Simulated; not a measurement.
**H_i (bond centre, by F) in BaLiF3 (Pm-3m), charge +1**

Wanted: the geometry of H_i (bond centre, by F) at charge +1 in BaLiF3 (Pm-3m), and the states that it brings. We take a cell of 80 host atoms with 1 H put in.

Method: plane-wave PAW DFT, r2SCAN; relaxation and single points of a defect supercell at fixed charge in a uniform background.

### 1. Set-up

The cell holds 81 atoms: 16 Ba, 16 Li, 48 F and 1 H. Cell: a = 11.263 Å, b = 11.263 Å, c = 11.263 Å, α = 60.0°, β = 60.0°, γ = 60.0°. It derives from BaLiF3 (space group Pm-3m). Nearest the centre at fractional (0.438, 0.312, 0.812): H81 at 0.00 Å, Li14 at 1.00 Å, F55 at 1.00 Å, F49 at 2.23 Å, F77 at 2.23 Å, F40 at 2.23 Å, F8 at 2.23 Å, F26 at 2.99 Å. The cell carries charge +1.

Structure file:

```xyz
81
Lattice="0.0000 7.9639 7.9639 7.9639 0.0000 7.9639 7.9639 7.9639 0.0000" Properties=species:S:1:pos:R:3 pbc="T T T"
Ba    0.0000    0.0000    0.0000
Ba    3.9820    3.9820    3.9820
Li    1.9910    1.9910    1.9910
Li    5.9729    5.9729    5.9729
F     3.9820    1.9910    1.9910
F     0.0000    1.9910    1.9910
F     1.9910    1.9910    0.0000
F     1.9910    1.9910    3.9820
F     1.9910    0.0000    1.9910
F     1.9910    3.9820    1.9910
Ba    3.9820    3.9820    0.0000
Ba    7.9639    7.9639    3.9820
Li    5.9729    5.9729    1.9910
Li    9.9549    9.9549    5.9729
F     7.9639    5.9729    1.9910
F     3.9820    5.9729    1.9910
F     5.9729    5.9729    0.0000
F     5.9729    5.9729    3.9820
F     5.9729    3.9820    1.9910
F     5.9729    7.9639    1.9910
Ba    3.9820    0.0000    3.9820
Ba    7.9639    3.9820    7.9639
Li    5.9729    1.9910    5.9729
Li    9.9549    5.9729    9.9549
F     7.9639    1.9910    5.9729
F     3.9820    1.9910    5.9729
F     5.9729    1.9910    3.9820
F     5.9729    1.9910    7.9639
F     5.9729    0.0000    5.9729
F     5.9729    3.9820    5.9729
Ba    7.9639    3.9820    3.9820
Ba   11.9459    7.9639    7.9639
Li    9.9549    5.9729    5.9729
Li   13.9368    9.9549    9.9549
F    11.9459    5.9729    5.9729
F     7.9639    5.9729    5.9729
F     9.9549    5.9729    3.9820
F     9.9549    5.9729    7.9639
F     9.9549    3.9820    5.9729
F     9.9549    7.9639    5.9729
Ba    0.0000    3.9820    3.9820
Ba    3.9820    7.9639    7.9639
Li    1.9910    5.9729    5.9729
Li    5.9729    9.9549    9.9549
F     3.9820    5.9729    5.9729
F     0.0000    5.9729    5.9729
F     1.9910    5.9729    3.9820
F     1.9910    5.9729    7.9639
F     1.9910    3.9820    5.9729
F     1.9910    7.9639    5.9729
Ba    3.9820    7.9639    3.9820
Ba    7.9639   11.9459    7.9639
Li    5.9729    9.9549    5.9729
Li    9.9549   13.9368    9.9549
F     7.9639    9.9549    5.9729
F     3.9820    9.9549    5.9729
F     5.9729    9.9549    3.9820
F     5.9729    9.9549    7.9639
F     5.9729    7.9639    5.9729
F     5.9729   11.9459    5.9729
Ba    3.9820    3.9820    7.9639
Ba    7.9639    7.9639   11.9459
Li    5.9729    5.9729    9.9549
Li    9.9549    9.9549   13.9368
F     7.9639    5.9729    9.9549
F     3.9820    5.9729    9.9549
F     5.9729    5.9729    7.9639
F     5.9729    5.9729   11.9459
F     5.9729    3.9820    9.9549
F     5.9729    7.9639    9.9549
Ba    7.9639    7.9639    7.9639
Ba   11.9459   11.9459   11.9459
Li    9.9549    9.9549    9.9549
Li   13.9368   13.9368   13.9368
F    11.9459    9.9549    9.9549
F     7.9639    9.9549    9.9549
F     9.9549    9.9549    7.9639
F     9.9549    9.9549   11.9459
F     9.9549    7.9639    9.9549
F     9.9549   11.9459    9.9549
H     8.9594    9.9549    5.9729
```

Screening for the image-charge correction: ε∞ = 2.69, ε0 = 15.66, from a response run on this crystal (DFPT, PBEsol) at that run's own cell.

The cell's shortest repeat is 11.3 Å.

### 2. Relaxation, r2SCAN

Each atom starts 0.05 Å or so off its site in a random direction: a symmetric start keeps its symmetry, and would miss off-centre moves and Jahn–Teller distortions. Forces are taken at the zone centre alone. The cell holds 1 electron fewer than the neutral one, with a uniform background that keeps it neutral on the whole.

Input file qp1.relax_smeared/input.yaml:

```yaml
crystal:
  lattice:
    - [0.0, 3.98195654, 3.98195654]
    - [3.98195654, 0.0, 3.98195654]
    - [3.98195654, 3.98195654, 0.0]
  atoms:
    - { symbol: Ba, position: [0.0, 0.0, 0.0] }
    - { symbol: Ba, position: [0.5, 0.5, 0.5] }
    - { symbol: Li, position: [0.25, 0.25, 0.25] }
    - { symbol: Li, position: [0.75, 0.75, 0.75] }
    - { symbol: F, position: [0.0, 0.5, 0.5] }
    - { symbol: F, position: [0.5, 0.0, 0.0] }
    - { symbol: F, position: [0.0, 0.0, 0.5] }
    - { symbol: F, position: [0.5, 0.5, 0.0] }
    - { symbol: F, position: [0.0, 0.5, 0.0] }
    - { symbol: F, position: [0.5, 0.0, 0.5] }
  supercell: [2, 2, 2]
  defects: [{ interstitial: { symbol: H, position: [0.4375, 0.3125, 0.8125] } }]
total_charge: 1
basis:
  ecutwfc: 500
  xc_grid: 2
hamiltonian:
  xc: r2scan
kpoints:
  mp_grid: { grid: [1, 1, 1] }
scf:
  occupations: { method: fermi_dirac, width: 0.01 }
  max_iter: 60
output:
  forces: true
  charged_corrections: { epsilon: 2.69, static_epsilon: 15.66 }
relax:
  f_tol: 0.01
  max_steps: 80
  random_displacement: { amplitude: 0.05, seed: 8340 }
checkpoint:
  write: "../qp1.relax_smeared.run"
  compress: false
  write_wavefunctions: true
  write_every: 100000
```

Run with:

```sh
$ dft run input.yaml --threads 4 --pin off --max-ram 7536MiB --backend cpu --events-out ev --progress --plain --runs-dir out
```

Numbers of over 12 decimals in the logs are rounded to 6 here.

What it wrote:

```text
[... repeated set-up lines and file paths are left out, and long positions are rounded to six places ...]
Engine: dft, aarch64-unknown-linux-gnu
Pseudopotentials: kind: paw
Pseudopotential: Ba, paw, valence charge 10, recommended cutoff 500 eV (meta_gga), Ba.paw
Pseudopotential: Li, paw, valence charge 3, recommended cutoff 500 eV (meta_gga), Li.paw
Pseudopotential: F, paw, valence charge 7, recommended cutoff 500 eV (meta_gga), F.paw
Pseudopotential: H, paw, valence charge 1, recommended cutoff 500 eV (meta_gga), H.paw
Functional definition: r2SCAN
  parameter k0 = 0.174
  parameter k1 = 0.065
  parameter a1 = 4.9479
  exchange = r2scan_x(k0 = k0, k1 = k1, a1 = a1)
  correlation = r2scan_c
Crystal: 81 atoms, lattice volume = 1010.205 Å³
Basis set: ecut = 500 eV, 25749 PW (Γ), exchange–correlation on 180×180×180 points (8 copies of the dense FFT grid, shifted against one another)
Bands: 353, of which v1, the nominal top of the filled ones, is band 272 counted from 1 (271 counted from 0)
Symmetry: 1 space group operations
k-points: 1
Non-local potential: Ba, projectors of the file, l = 0: 3, l = 1: 2, l = 2: 2, l = 3: 2
Non-local potential: Li, projectors of the file, l = 0: 3, l = 1: 2, l = 2: 1
Non-local potential: F, projectors of the file, l = 0: 2, l = 1: 2, l = 2: 1
Non-local potential: H, projectors of the file, l = 0: 2, l = 1: 1
PAW form: soft (Blöchl's): semilocal exchange-correlation on the pseudo side does not see the compensation charge
PAW frozen core: Ba, regenerated for the run's functional (the file was generated under x = pbe(κ = 0.804, μ = 0.219515), c = pbe(β = 0.066725))
PAW frozen core: F, regenerated for the run's functional (the file was generated under x = pbe(κ = 0.804, μ = 0.219515), c = pbe(β = 0.066725))
PAW one-centre angular grid: Ba, 302 points (default); XC on 160 Gauss nodes
PAW one-centre angular grid: Li, 302 points (default); XC on 327 of its mesh's 2665 points in the sphere
PAW one-centre angular grid: F, 302 points (default); XC on 160 Gauss nodes
PAW one-centre angular grid: H, 302 points (default); XC on 160 Gauss nodes
Initial density: superposition of atomic densities (neutral atoms scaled as one to the charged cell's electrons: chi_scale 0, normalization atom), corrected by the library's trained network
Initial wavefunctions: pseudopotential atomic-orbital guess
Functional: x = r2scan, c = r2scan; τ floored in thin density (d = 2e-4 eV/Å³)
SCF iter   1: F=—  HF=-137762.232009 eV  |F-HF|=—  |Δ(HF+E_count)|=         —  Δρ=1.75e-2  dr2=3.61e0  dr2_τ=1.76e0  ethr=1.77e-3  ⟨swp⟩=7.0  Hψ=1544  notcnv=0  defer=37
preconditioner: auto → Resta (q_TF=auto, 2.461 Å⁻¹)  ε∞=3.1  [insulator: Δε(μ)=7.564 eV  Ē_g=18.273 eV  σ=0.010 eV  W_gap=1.00  n_scr=258 (ndim 8)  ℏωp=26.4 eV  f_vac=0.000  D(μ)=0.00/eV (n_scr^D=0)  ε∞_Penn≈3.1]
SCF iter   2: F=—  HF=-137763.173181 eV  |F-HF|=—  |Δ(HF+E_count)|=   9.41e-1  Δρ=7.01e-3  dr2=5.71e-1  dr2_τ=4.40e-2  ethr=6.64e-4  ⟨swp⟩=3.0  Hψ=696  notcnv=0  defer=72
SCF iter   3: F=—  HF=-137763.020517 eV  |F-HF|=—  |Δ(HF+E_count)|=   1.53e-1  Δρ=2.75e-3  dr2=1.23e-1  dr2_τ=5.12e-3  ethr=1.05e-4  ⟨swp⟩=4.0  Hψ=697  notcnv=0  defer=72
SCF iter   4: F=—  HF=-137762.982330 eV  |F-HF|=—  |Δ(HF+E_count)|=   3.82e-2  Δρ=7.77e-4  dr2=4.58e-3  dr2_τ=4.48e-4  ethr=2.25e-5  ⟨swp⟩=6.0  Hψ=587  notcnv=0  defer=72
SCF iter   5: F=—  HF=-137762.982904 eV  |F-HF|=—  |Δ(HF+E_count)|=   5.74e-4  Δρ=3.51e-4  dr2=7.15e-4  dr2_τ=7.67e-5  ethr=8.43e-7  ⟨swp⟩=3.0  Hψ=688  notcnv=0  defer=72
SCF iter   6: F=—  HF=-137762.984363 eV  |F-HF|=—  |Δ(HF+E_count)|=   1.46e-3  Δρ=9.06e-5  dr2=4.78e-5  dr2_τ=6.32e-6  ethr=1.31e-7  ⟨swp⟩=2.0  Hψ=546  notcnv=0  defer=72
SCF iter   7: F=-137762.984371 eV  HF=-137762.984371 eV  |F-HF|=3.38e-7  |Δ(HF+E_count)|=   7.80e-6  Δρ=1.61e-5  dr2=2.11e-6  dr2_τ=2.39e-7  ethr=4.60e-10  ⟨swp⟩=3.0  Hψ=1167  notcnv=0
SCF 1 converged in 7 iterations: F = -137762.984371 eV  dr2 = 2.11e-6
  greatest PAW one-centre occupation: 0.999 electrons in one spin orbital (limit 2), on the Li atom at site 33 (counted from 0), in its partial waves of l = 0
relax step   1: F+E_penalty+E_count = -137762.98437098 eV  Δ(F+E_penalty+E_count) = +0.000e0 eV  max|allowed force component| = 1.454e1 eV/Å  Δτ_max = 0.0000 Å  (7 SCF iters, dr2 threshold 2.50e-6 eV, accepted)
[... the SCF cycles and remarks between the steps are left out from here to the last step ...]
relax step   2: F+E_penalty+E_count = -137765.84283580 eV  Δ(F+E_penalty+E_count) = -2.858e0 eV  max|allowed force component| = 8.298e0 eV/Å  Δτ_max = 0.1955 Å  (6 SCF iters, dr2 threshold 1.00e-4 eV, accepted)
relax step   3: F+E_penalty+E_count = -137767.32360531 eV  Δ(F+E_penalty+E_count) = -1.481e0 eV  max|allowed force component| = 3.439e0 eV/Å  Δτ_max = 0.2000 Å  (6 SCF iters, dr2 threshold 1.00e-4 eV, accepted)
relax step   4: F+E_penalty+E_count = -137767.90156034 eV  Δ(F+E_penalty+E_count) = -5.780e-1 eV  max|allowed force component| = 2.184e0 eV/Å  Δτ_max = 0.2000 Å  (6 SCF iters, dr2 threshold 1.00e-4 eV, accepted)
relax step   5: F+E_penalty+E_count = -137768.06128646 eV  Δ(F+E_penalty+E_count) = -1.597e-1 eV  max|allowed force component| = 4.893e-1 eV/Å  Δτ_max = 0.2000 Å  (6 SCF iters, dr2 threshold 1.00e-4 eV, accepted)
relax step   6: F+E_penalty+E_count = -137768.19027426 eV  Δ(F+E_penalty+E_count) = -1.290e-1 eV  max|allowed force component| = 7.081e-1 eV/Å  Δτ_max = 0.1927 Å  (6 SCF iters, dr2 threshold 1.50e-5 eV, accepted)
relax step   7: F+E_penalty+E_count = -137768.28626126 eV  Δ(F+E_penalty+E_count) = -9.599e-2 eV  max|allowed force component| = 1.011e0 eV/Å  Δτ_max = 0.1931 Å  (5 SCF iters, dr2 threshold 3.13e-5 eV, accepted)
relax step   8: F+E_penalty+E_count = -137768.50862759 eV  Δ(F+E_penalty+E_count) = -2.224e-1 eV  max|allowed force component| = 6.573e-1 eV/Å  Δτ_max = 0.2000 Å  (6 SCF iters, dr2 threshold 1.00e-4 eV, accepted)
relax step   9: F+E_penalty+E_count = -137768.68203060 eV  Δ(F+E_penalty+E_count) = -1.734e-1 eV  max|allowed force component| = 3.861e-1 eV/Å  Δτ_max = 0.1963 Å  (6 SCF iters, dr2 threshold 1.00e-4 eV, accepted)
relax step  10: F+E_penalty+E_count = -137768.73429716 eV  Δ(F+E_penalty+E_count) = -5.227e-2 eV  max|allowed force component| = 2.469e-2 eV/Å  Δτ_max = 0.1688 Å  (6 SCF iters, dr2 threshold 5.14e-5 eV, accepted)
relax step  11: F+E_penalty+E_count = -137768.73430035 eV  Δ(F+E_penalty+E_count) = -3.184e-6 eV  max|allowed force component| = 2.487e-2 eV/Å  Δτ_max = 0.0000 Å  (4 SCF iters, accepted)
relax step  12: F+E_penalty+E_count = -137768.73541792 eV  Δ(F+E_penalty+E_count) = -1.118e-3 eV  max|allowed force component| = 3.660e-3 eV/Å  Δτ_max = 0.0364 Å  (7 SCF iters, accepted)
relax step  13: F+E_penalty+E_count = -137768.73539857 eV  Δ(F+E_penalty+E_count) = +1.935e-5 eV  max|allowed force component| = 1.103e-2 eV/Å  Δτ_max = 0.0144 Å  (6 SCF iters, rejected (line search))
SCF iter   1: F=—  HF=-137768.733153 eV  |F-HF|=—  |Δ(HF+E_count)|=         —  Δρ=3.08e-4  dr2=3.31e-4  dr2_τ=5.07e-3  ethr=4.35e-7  ⟨swp⟩=6.0  Hψ=974  notcnv=0  defer=72
SCF iter   2: F=—  HF=-137768.733896 eV  |F-HF|=—  |Δ(HF+E_count)|=   7.43e-4  Δρ=1.54e-4  dr2=6.70e-5  dr2_τ=1.54e-5  ethr=6.08e-8  ⟨swp⟩=3.0  Hψ=687  notcnv=0  defer=73
SCF iter   3: F=—  HF=-137768.735466 eV  |F-HF|=—  |Δ(HF+E_count)|=   1.57e-3  Δρ=3.78e-5  dr2=7.08e-6  dr2_τ=1.26e-6  ethr=1.23e-8  ⟨swp⟩=3.0  Hψ=503  notcnv=0  defer=73
SCF iter   4: F=—  HF=-137768.735467 eV  |F-HF|=—  |Δ(HF+E_count)|=   1.03e-6  Δρ=9.93e-6  dr2=6.14e-7  dr2_τ=7.68e-8  ethr=1.30e-9  ⟨swp⟩=3.0  Hψ=560  notcnv=0  defer=73
SCF iter   5: F=-137768.735467 eV  HF=-137768.735467 eV  |F-HF|=3.90e-9  |Δ(HF+E_count)|=   2.12e-7  Δρ=3.25e-6  dr2=5.84e-8  dr2_τ=8.00e-9  ethr=1.84e-11  ⟨swp⟩=5.0  Hψ=1144  notcnv=0
SCF 14 converged in 5 iterations: F = -137768.735467 eV  dr2 = 5.84e-8
relax step  14: F+E_penalty+E_count = -137768.73546741 eV  Δ(F+E_penalty+E_count) = -4.949e-5 eV  max|allowed force component| = 3.417e-3 eV/Å  Δτ_max = 0.0072 Å  (5 SCF iters, accepted)
NSCF: frozen V_eff on 1 k-points
the band table was solved once a step of the walk had ended and its energy, with any forces and stress, was formed, with the checks that follow a solve (1420 applications of the Hamiltonian). They found nothing against the state; [...]
iter 1 solved again at ethr=1.07e-11 eV; its pass at ethr=3.10e-3 eV (dr2=5.82e-8 eV) is discarded
SCF iter   1: F=—  HF=-137768.735467 eV  |F-HF|=—  |Δ(HF+E_count)|=         —  Δρ=3.25e-6  dr2=5.83e-8  dr2_τ=7.99e-9  ethr=1.07e-11  ⟨swp⟩=1.0  Hψ=979  notcnv=0
SCF iter   2: F=-137768.735467 eV  HF=-137768.735467 eV  |F-HF|=5.82e-9  |Δ(HF+E_count)|=   7.45e-9  Δρ=1.60e-6  dr2=1.62e-8  dr2_τ=1.87e-9  ethr=1.07e-11  ⟨swp⟩=4.0  Hψ=1000  notcnv=0
SCF 15 converged in 2 iterations: F = -137768.735467 eV  dr2 = 1.62e-8
NSCF: frozen V_eff on 1 k-points
the band table was solved once a step of the walk had ended and its energy, with any forces and stress, was formed, with the checks that follow a solve (1144 applications of the Hamiltonian). They found nothing against the state; [...]
SCF converged after 2 iterations
Free energy (F): -137768.735467 eV
Harris-Foulkes:  -137768.735467 eV  (|F-HF|=5.82e-9)
Internal energy: -137768.735467 eV  (E = F + TS)
E sigma→0 (E₀):  -137768.735467 eV
Fermi energy:    8.180707 eV
--- Per-component energies (eV) ---
  E_band       = -2804.743225
  E_kinetic    = 13131.952951
  E_local      = -30725.450060  (includes V_loc(G=0)·N_el)
  E_nonlocal   = 3850.688061
  E_hartree    = 11410.718727
  E_xc         = -6557.239853
  E_vxc        = -8277.712066  (∫ρ·V_xc dr)
  E_paw        = -94118.590106  (= ΣΔE_a)
  E_vpaw       = -4149.555417  (= ΣTr[D̂ρ^β])
  E_aug_tail   = 0.051274  (compensation charges beyond the density's cutoff)
  E_vtau       = 543.844483  (kinetic-family band-sum trace: ∫τ·v_τ [+ j·A + Jᵃ·Aᵃ] dr)
  E_ewald      = -34760.486323
  E_core_change = -0.380139  (= ΣΔE_core)
  E_smearing   = -0.000000  (= −TS)
  E_closure    = 0.000000  (closes the sum)
  E_deformation_potential = 18.024788  (in the stress; not in F)
  Σ components = -137768.735467   (vs F -137768.735467, Δ=0.00e0)
--- Forces (eV/Å), atoms counted from 1 ---
  atom   1  Ba     0.00014348     0.00059180    -0.00253180
  atom   2  Ba     0.00099612     0.00080564     0.00017144
  [... 5 atoms left out ...]
  atom   8  F      0.00225033    -0.00013648    -0.00155056
  [... 5 atoms left out ...]
  atom  14  Li    -0.00033933     0.00010154    -0.00086481
  [... 11 atoms left out ...]
  atom  26  F     -0.00042863    -0.00022432     0.00046857
  [... 13 atoms left out ...]
  atom  40  F      0.00055603    -0.00040883     0.00038171
  [... 8 atoms left out ...]
  atom  49  F      0.00031842    -0.00031169     0.00000250
  [... 2 atoms left out ...]
  atom  52  Ba    -0.00212956     0.00068148    -0.00243008
  [... 2 atoms left out ...]
  atom  55  F      0.00161821    -0.00004714    -0.00059365
  [... 15 atoms left out ...]
  atom  71  Ba    -0.00233330    -0.00044269    -0.00302522
  [... 5 atoms left out ...]
  atom  77  F     -0.00042971    -0.00028389     0.00105594
  [... 3 atoms left out ...]
  atom  81  H     -0.00107788    -0.00011498    -0.00051269
  max |Σ_I F_I| component: 1.30e-2 eV/Å
--- Charged-cell corrections in eV (Makov–Payne, q = +1.000 e, ε = 15.660) ---
  F (periodic)     = -137768.735467  (uncorrected; the corrections below are reported, never added to it)
  E_corr1          = +0.132343  (monopole, q²α_M/2εL)
  F Makov-Payne    = -137768.603125  (F + E_corr1; no measured alignment; for a localised charge, not one spread in a band: unchecked)
  no potential alignment in this run, which stands beside a crystal: run the host's input off dft write-host-input, and read the two finished runs by dft place-levels (neither reads a slab, a wire or a sheet, whose cell leaves a vacuum)
--- Band table (eV) ---
  k-point 0: bands = ["-37.7920", "-37.4236", "-37.4211", "-37.3254", [... 345 left out ...] "16.8912", "16.8980", "16.9814", "17.0713"]
--- Relaxed structure (14 steps of the walk, 13 accepted, 0 SCFs on fresh bases) ---
  F+E_penalty+E_count = -137768.73546741 eV   max|allowed force component| = 3.417e-3 eV/Å
  atoms:
    - { symbol: Ba, position: [-0.000231, -0.001535, 0.001305] }
    - { symbol: Ba, position: [0.252104, 0.250257, 0.252317] }
    [... 5 atoms left out ...]
    - { symbol: F, position: [0.275489, 0.246763, -0.025259] }
    [... 5 atoms left out ...]
    - { symbol: Li, position: [0.375869, 0.408261, 0.874336] }
    [... 11 atoms left out ...]
    - { symbol: F, position: [0.247490, 0.502822, 0.002716] }
    [... 13 atoms left out ...]
    - { symbol: F, position: [0.253595, 0.501596, 0.751896] }
    [... 8 atoms left out ...]
    - { symbol: F, position: [0.498327, 0.256889, -0.003371] }
    [... 2 atoms left out ...]
    - { symbol: Ba, position: [0.753959, 0.250285, 0.750490] }
    [... 2 atoms left out ...]
    - { symbol: F, position: [0.477032, 0.246911, 0.773194] }
    [... 15 atoms left out ...]
    - { symbol: Ba, position: [0.499727, 0.504528, 0.496245] }
    [... 5 atoms left out ...]
    - { symbol: F, position: [0.504174, 0.502966, 0.746036] }
    [... 3 atoms left out ...]
    - { symbol: H, position: [0.376316, 0.245956, 0.873909] }
```

The job ended after 3.6 min (4 threads of Arm Neoverse V2, shared host; peak memory 2.2 GiB; 14 min of CPU time).

Relaxation path:

| step | energy less that of the first step (eV) | largest force component (eV/Å) |
| --- | --- | --- |
| 1 | 0.0000 | 14.5407 |
| 2 | -2.8585 | 8.2979 |
| 3 | -4.3392 | 3.4386 |
| 4 | -4.9172 | 2.1837 |
| 5 | -5.0769 | 0.4893 |
| 6 | -5.2059 | 0.7081 |
| 7 | -5.3019 | 1.0109 |
| 8 | -5.5243 | 0.6573 |
| 9 | -5.6977 | 0.3861 |
| 10 | -5.7499 | 0.0247 |
| 11 | -5.7499 | 0.0249 |
| 12 | -5.7510 | 0.0037 |
| 13 | -5.7510 | 0.0110 |
| 14 | -5.7511 | 0.0034 |

Relaxation step 13 was tried and not accepted.

The atoms that moved most (Å, from the sites as typed, ahead of the random displacement, the mean shift of all atoms taken out):

| atom | dx | dy | dz | length |
| --- | --- | --- | --- | --- |
| H81 | -0.039 | 0.000 | -1.016 | 1.017 |
| Li14 | 0.261 | 0.000 | 0.273 | 0.378 |
| F8 | -0.225 | 0.000 | 0.178 | 0.287 |
| F55 | 0.162 | 0.000 | -0.206 | 0.262 |
| Ba12 | -0.097 | -0.177 | -0.085 | 0.218 |
| Ba41 | -0.097 | 0.177 | -0.085 | 0.218 |
| F5 | -0.054 | 0.000 | 0.080 | 0.097 |
| Li53 | -0.079 | 0.000 | -0.034 | 0.086 |

The largest force component ends at 0.0034 eV/Å, within the tolerance of 0.01 eV/Å. The energy fell by 5.75 eV, counted from the randomly displaced start.

Neighbours of H81 at the end:

| atom | distance (Å) |
| --- | --- |
| F55 | 1.134 |
| F8 | 1.136 |
| Li14 | 1.828 |
| F40 | 2.460 |
| F49 | 2.460 |
| Ba41 | 2.632 |
| Ba12 | 2.633 |
| F57 | 3.095 |
| F6 | 3.101 |

Among the atoms that came to bonding distance: F8–H81 1.14 Å (from 2.23).

[end of part 1 of 2]

[Logs are printed without paths, hosts, clocks, repeated set-up lines and the standing remarks that a program may print on its own settings, such as how far it seeks lower states.]

[Hosts, paths, dates, database ids (printed as entryN), source tags and the programs' standing remarks are cut or masked in the printed files.]

[A defect's name tells the site on which it was built; relaxed atoms can leave that site.]

[For some hosts the program warned that the k-mesh of the response run may be too coarse for force constants and the static dielectric constant; such warnings are not shown here.]
